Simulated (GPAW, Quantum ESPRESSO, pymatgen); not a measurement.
## V3Ge: is the PBEsol cell converged?

A determination of V3Ge (Zeitschrift fuer Naturforschung, Teil A. Physikalische Chemie, Kosmophysik (2,1947-32,1977) 24 1134 1969; from the Crystallography Open Database) has the symmetry Pm-3n by its coordinates and, in the standard setting, a = 4.7800 Å; the temperature isn't stated. The entry comes from a compilation or from a paper whose title names another subject. Of 3 other database entries left by a screen for date, conditions and known doubts (one for each paper, copies merged, outliers from papers on other subjects dropped), 3 agree within 0.3 % on the edges; their volumes differ by -0.8 to +0.3 %. The edges are given to two decimals, so volume errors under about 0.3 % aren't resolved. The runs start from another database entry of the same phase, one of these (a = 4.7750 Å). The calculations give a static lattice, without the thermal and zero-point expansion that the measured cell holds, so a cell somewhat smaller than measured can be the better one. Before PBEsol is judged against this, how far do numerical settings move its result?

Main program and level: Quantum ESPRESSO 7.5; plane-wave DFT, scalar-relativistic, without spin-orbit coupling; levels PBEsol, program as each step says.

Most raw output is cut from this account.

## (1) Starting point

The structure is cubic, space group Pm-3n (No. 223). The conventional cell has a = 4.775 Å, b = 4.775 Å, c = 4.775 Å, α = 90.00°, β = 90.00°, γ = 90.00°. Nearest to V lie 2 V at 2.39 Å and 4 Ge at 2.67 Å. Ge has 12 V at 2.67 Å nearest. Farther neighbours are not listed.

## (2) PBEsol, the base run (Quantum ESPRESSO, GBRV 1.5 ultrasoft)

PBEsol is the base level; it sets the cell against which the other runs are read. The cutoff is 544 eV.

pw.in reads:

```
&control
  calculation = 'vc-relax'
  pseudo_dir = './'
  outdir = './tmp'
  disk_io = 'none'
  tstress = .true.
  tprnfor = .true.
  forc_conv_thr = 3.89e-04
  etot_conv_thr = 1.0e-4
  nstep = 60
/
&system
  ibrav = 0
  nat = 8
  ntyp = 2
  ecutwfc = 40
  ecutrho = 240
  occupations = 'smearing'
  smearing = 'fd'
  degauss = 0.00367
  nspin = 2
  starting_magnetization(1) = 0.40
/
&electrons
  conv_thr = 4.0e-08
  mixing_beta = 0.4
  electron_maxstep = 120
/
&ions
/
&cell
  press_conv_thr = 0.15
/
ATOMIC_SPECIES
  V 50.941 v_pbesol_v1.4.uspp.F.UPF
  Ge 72.630 ge_pbesol_v1.4.uspp.F.UPF
CELL_PARAMETERS angstrom
  4.77500000 0.00000000 0.00000000
  0.00000000 4.77500000 0.00000000
  0.00000000 0.00000000 4.77500000
ATOMIC_POSITIONS crystal
  V 0.25000000 0.00000000 0.50000000
  V 0.50000000 0.75000000 0.00000000
  V 0.75000000 0.00000000 0.50000000
  V 0.50000000 0.25000000 0.00000000
  V 0.00000000 0.50000000 0.75000000
  V 0.00000000 0.50000000 0.25000000
  Ge 0.00000000 0.00000000 0.00000000
  Ge 0.50000000 0.50000000 0.50000000
K_POINTS automatic
  7 7 7 0 0 0
```

The run is started by

```console
OMP_NUM_THREADS=1 mpirun -n 8 pw.x -nk 8 -in pw.in > pw.x.log
```

Wall time 1.8 min (8 MPI ranks of Arm Neoverse V2, shared host); peak memory 0.99 GiB; 15 min of CPU time.

Relaxation path:

| step | energy less that of the first step (eV) | largest force (eV/Å) | volume (Å³) |
| --- | --- | --- | --- |
| 1 | 0.0000 | 0.0000 | 108.87 |
| 2 | -0.1278 | 0.0000 | 104.36 |
| 3 | -0.1283 | 0.0000 | 104.04 |
| 4 | -0.1283 | 0.0000 | 104.07 |
| 5 | -0.1277 | 0.0000 | 104.07 |

```csv
"conventional cell, symmetrised",before,after,change
a (Å),4.775,4.704,-1.5 %
b (Å),4.775,4.704,-1.5 %
c (Å),4.775,4.704,-1.5 %
volume (Å³/atom),13.61,13.01,-4.4 %
```

The relaxed structure:

```cif
data_structure
_symmetry_space_group_name_H-M 'P 1'
_symmetry_Int_Tables_number 1
_cell_length_a 4.7037
_cell_length_b 4.7037
_cell_length_c 4.7037
_cell_angle_alpha 90.000
_cell_angle_beta 90.000
_cell_angle_gamma 90.000
_cell_volume 104.07
loop_
_atom_site_label
_atom_site_type_symbol
_atom_site_fract_x
_atom_site_fract_y
_atom_site_fract_z
_atom_site_occupancy
V1 V 0.25000 0.00000 0.50000 1
V2 V 0.50000 0.75000 0.00000 1
V3 V 0.75000 0.00000 0.50000 1
V4 V 0.50000 0.25000 0.00000 1
V5 V 0.00000 0.50000 0.75000 1
V6 V 0.00000 0.50000 0.25000 1
Ge7 Ge 0.00000 0.00000 0.00000 1
Ge8 Ge 0.50000 0.50000 0.50000 1
```

Quantum ESPRESSO ends a cell relaxation with one calculation on a basis chosen anew, whose energy isn't comparable with those of the walk. The program keeps the symmetry of the start, so no distortion to lower symmetry was tested.

Conventional cell: a = 4.7037 Å (-1.60 %); volume 13.009 Å³ an atom; the starting moments died out.

PBEsol: volume error -4.7 %.

## (3) PBEsol, cutoff 735 eV

This run takes the base input with another plane-wave cutoff, for wavefunctions and density alike. Stress converges more slowly with the basis than energy does, so cells feel a low cutoff first.

Changes to pw.in since step 2:

```diff
@@ -15,4 +15,4 @@
   ntyp = 2
-  ecutwfc = 40
-  ecutrho = 240
+  ecutwfc = 54
+  ecutrho = 324
   occupations = 'smearing'
```

It took 3 min on 8 MPI ranks; peak memory 1.3 GiB.

Conventional cell: a = 4.7038 Å (-1.59 %); volume 13.009 Å³ an atom; the starting moments died out.

PBEsol, cutoff 735 eV: volume error -4.7 %, against -4.7 % for PBEsol; the edges move by 0.00 % at most.

## (4) PBEsol, k-mesh 5×5×5

This run takes the base input with another k-mesh, to see whether the cell has converged in Brillouin-zone sampling.

Changes to pw.in since step 3:

```diff
@@ -15,4 +15,4 @@
   ntyp = 2
-  ecutwfc = 54
-  ecutrho = 324
+  ecutwfc = 40
+  ecutrho = 240
   occupations = 'smearing'
@@ -50,2 +50,2 @@
 K_POINTS automatic
-  7 7 7 0 0 0
+  5 5 5 0 0 0
```

Wall time 76 s (8 MPI ranks); peak memory 0.93 GiB.

Conventional cell: a = 4.7040 Å (-1.59 %); volume 13.011 Å³ an atom; the starting moments died out.

PBEsol, k-mesh 5×5×5: volume error -4.7 %, against -4.7 % for PBEsol; the edges move by 0.01 % at most.

## (5) PBEsol, cutoff 408 eV

Changes to pw.in since step 4:

```diff
@@ -15,4 +15,4 @@
   ntyp = 2
-  ecutwfc = 40
-  ecutrho = 240
+  ecutwfc = 30
+  ecutrho = 180
   occupations = 'smearing'
@@ -50,2 +50,2 @@
 K_POINTS automatic
-  5 5 5 0 0 0
+  7 7 7 0 0 0
```

It took 68 s on 8 MPI ranks; peak memory 0.74 GiB.

Conventional cell: a = 4.6447 Å (-2.83 %); volume 12.525 Å³ an atom; the starting moments died out.

PBEsol, cutoff 408 eV: volume error -8.3 %, against -4.7 % for PBEsol; the final pressure is -8.07 GPa.

The run started with spin, lost its moment and ended off zero pressure; the cause wasn't traced, so it is left out of the comparison.

## (6) PBEsol, k-mesh 9×9×9

Changes to pw.in since step 5:

```diff
@@ -15,4 +15,4 @@
   ntyp = 2
-  ecutwfc = 30
-  ecutrho = 180
+  ecutwfc = 40
+  ecutrho = 240
   occupations = 'smearing'
@@ -50,2 +50,2 @@
 K_POINTS automatic
-  7 7 7 0 0 0
+  9 9 9 0 0 0
```

Wall time 3.3 min (8 MPI ranks); peak memory 1.1 GiB.

Conventional cell: a = 4.7034 Å (-1.60 %); volume 13.006 Å³ an atom; the starting moments died out.

PBEsol, k-mesh 9×9×9: volume error -4.7 %, against -4.7 % for PBEsol; the edges move by 0.01 % at most.

## (7) PBEsol (QE, PseudoDojo)

Quantum ESPRESSO runs PBEsol again with another set of potentials, PseudoDojo 0.4.1 norm-conserving, and a cutoff of 1143 eV that wasn't tested.

Changes to pw.in since step 6:

```diff
@@ -15,4 +15,4 @@
   ntyp = 2
-  ecutwfc = 40
-  ecutrho = 240
+  ecutwfc = 84
+  ecutrho = 336
   occupations = 'smearing'
@@ -34,4 +34,4 @@
 ATOMIC_SPECIES
-  V 50.941 v_pbesol_v1.4.uspp.F.UPF
-  Ge 72.630 ge_pbesol_v1.4.uspp.F.UPF
+  V 50.941 V.upf
+  Ge 72.630 Ge.upf
 CELL_PARAMETERS angstrom
@@ -50,2 +50,2 @@
 K_POINTS automatic
-  9 9 9 0 0 0
+  7 7 7 0 0 0
```

Run time: 6.6 min. Hardware: 8 MPI ranks; peak memory 1.6 GiB; 53 min of CPU time.

Conventional cell: a = 4.7061 Å (-1.55 %); volume 13.028 Å³ an atom; the starting moments died out.

PBEsol (QE, PseudoDojo): volume error -4.6 %, against -4.7 % for PBEsol; the edges move by 0.05 % at most.

## (8) Side by side

```
                    run  Δa (%)  ΔV (%)  wall time
                 PBEsol   -1.60    -4.7    1.8 min
  PBEsol, cutoff 735 eV   -1.59    -4.7      3 min
   PBEsol, k-mesh 5×5×5   -1.59    -4.7       76 s
   PBEsol, k-mesh 9×9×9   -1.60    -4.7    3.3 min
PBEsol (QE, PseudoDojo)   -1.55    -4.6    6.6 min
```

Quantum ESPRESSO times are on 8 MPI ranks of Arm Neoverse V2, shared host.

## (9) Summary of results

```yaml
measured_volume: 13.652 Å³ an atom
pbesol_base_settings: 13.009 Å³ an atom (-4.7 %)
range_over_the_runs_of_the_table: -4.7 to -4.6 %
```

Among the runs of the table, settings and potentials move the PBEsol volume by 0.1 points at most (PBEsol (QE, PseudoDojo)) and single edges by 0.05 %, against a volume error of -4.7 % in the base run. A denser mesh and a higher cutoff move no edge by more than 0.01 %. With other potentials the volume differs by +0.1 points (PBEsol (QE, PseudoDojo)); their own cutoffs and meshes weren't tested, so this compares set-ups and not programs. Thermal and zero-point motion add to the measured volume, from a few tenths of a percent in stiff or open networks to a few percent in soft salts, soft metals and crystals of the lightest elements. A static lattice lacks it, so the fair target lies below the measured volume, by an amount that wasn't calculated. The other entries differ from the reference by up to 0.8 % in volume. The series held 10 more runs that this account leaves out, of which 2 used unsound settings on purpose and 1 other didn't finish. Their results may lie outside the ranges given here.

[Logs are printed without paths, hosts, clocks, repeated set-up lines and the standing remarks that a program may print on its own settings, such as how far it seeks lower states.]

[Hosts, paths, dates, database ids (printed as entryN), source tags and the programs' standing remarks are cut or masked in the printed files.]

[Quantum ESPRESSO's closing line is left out.]
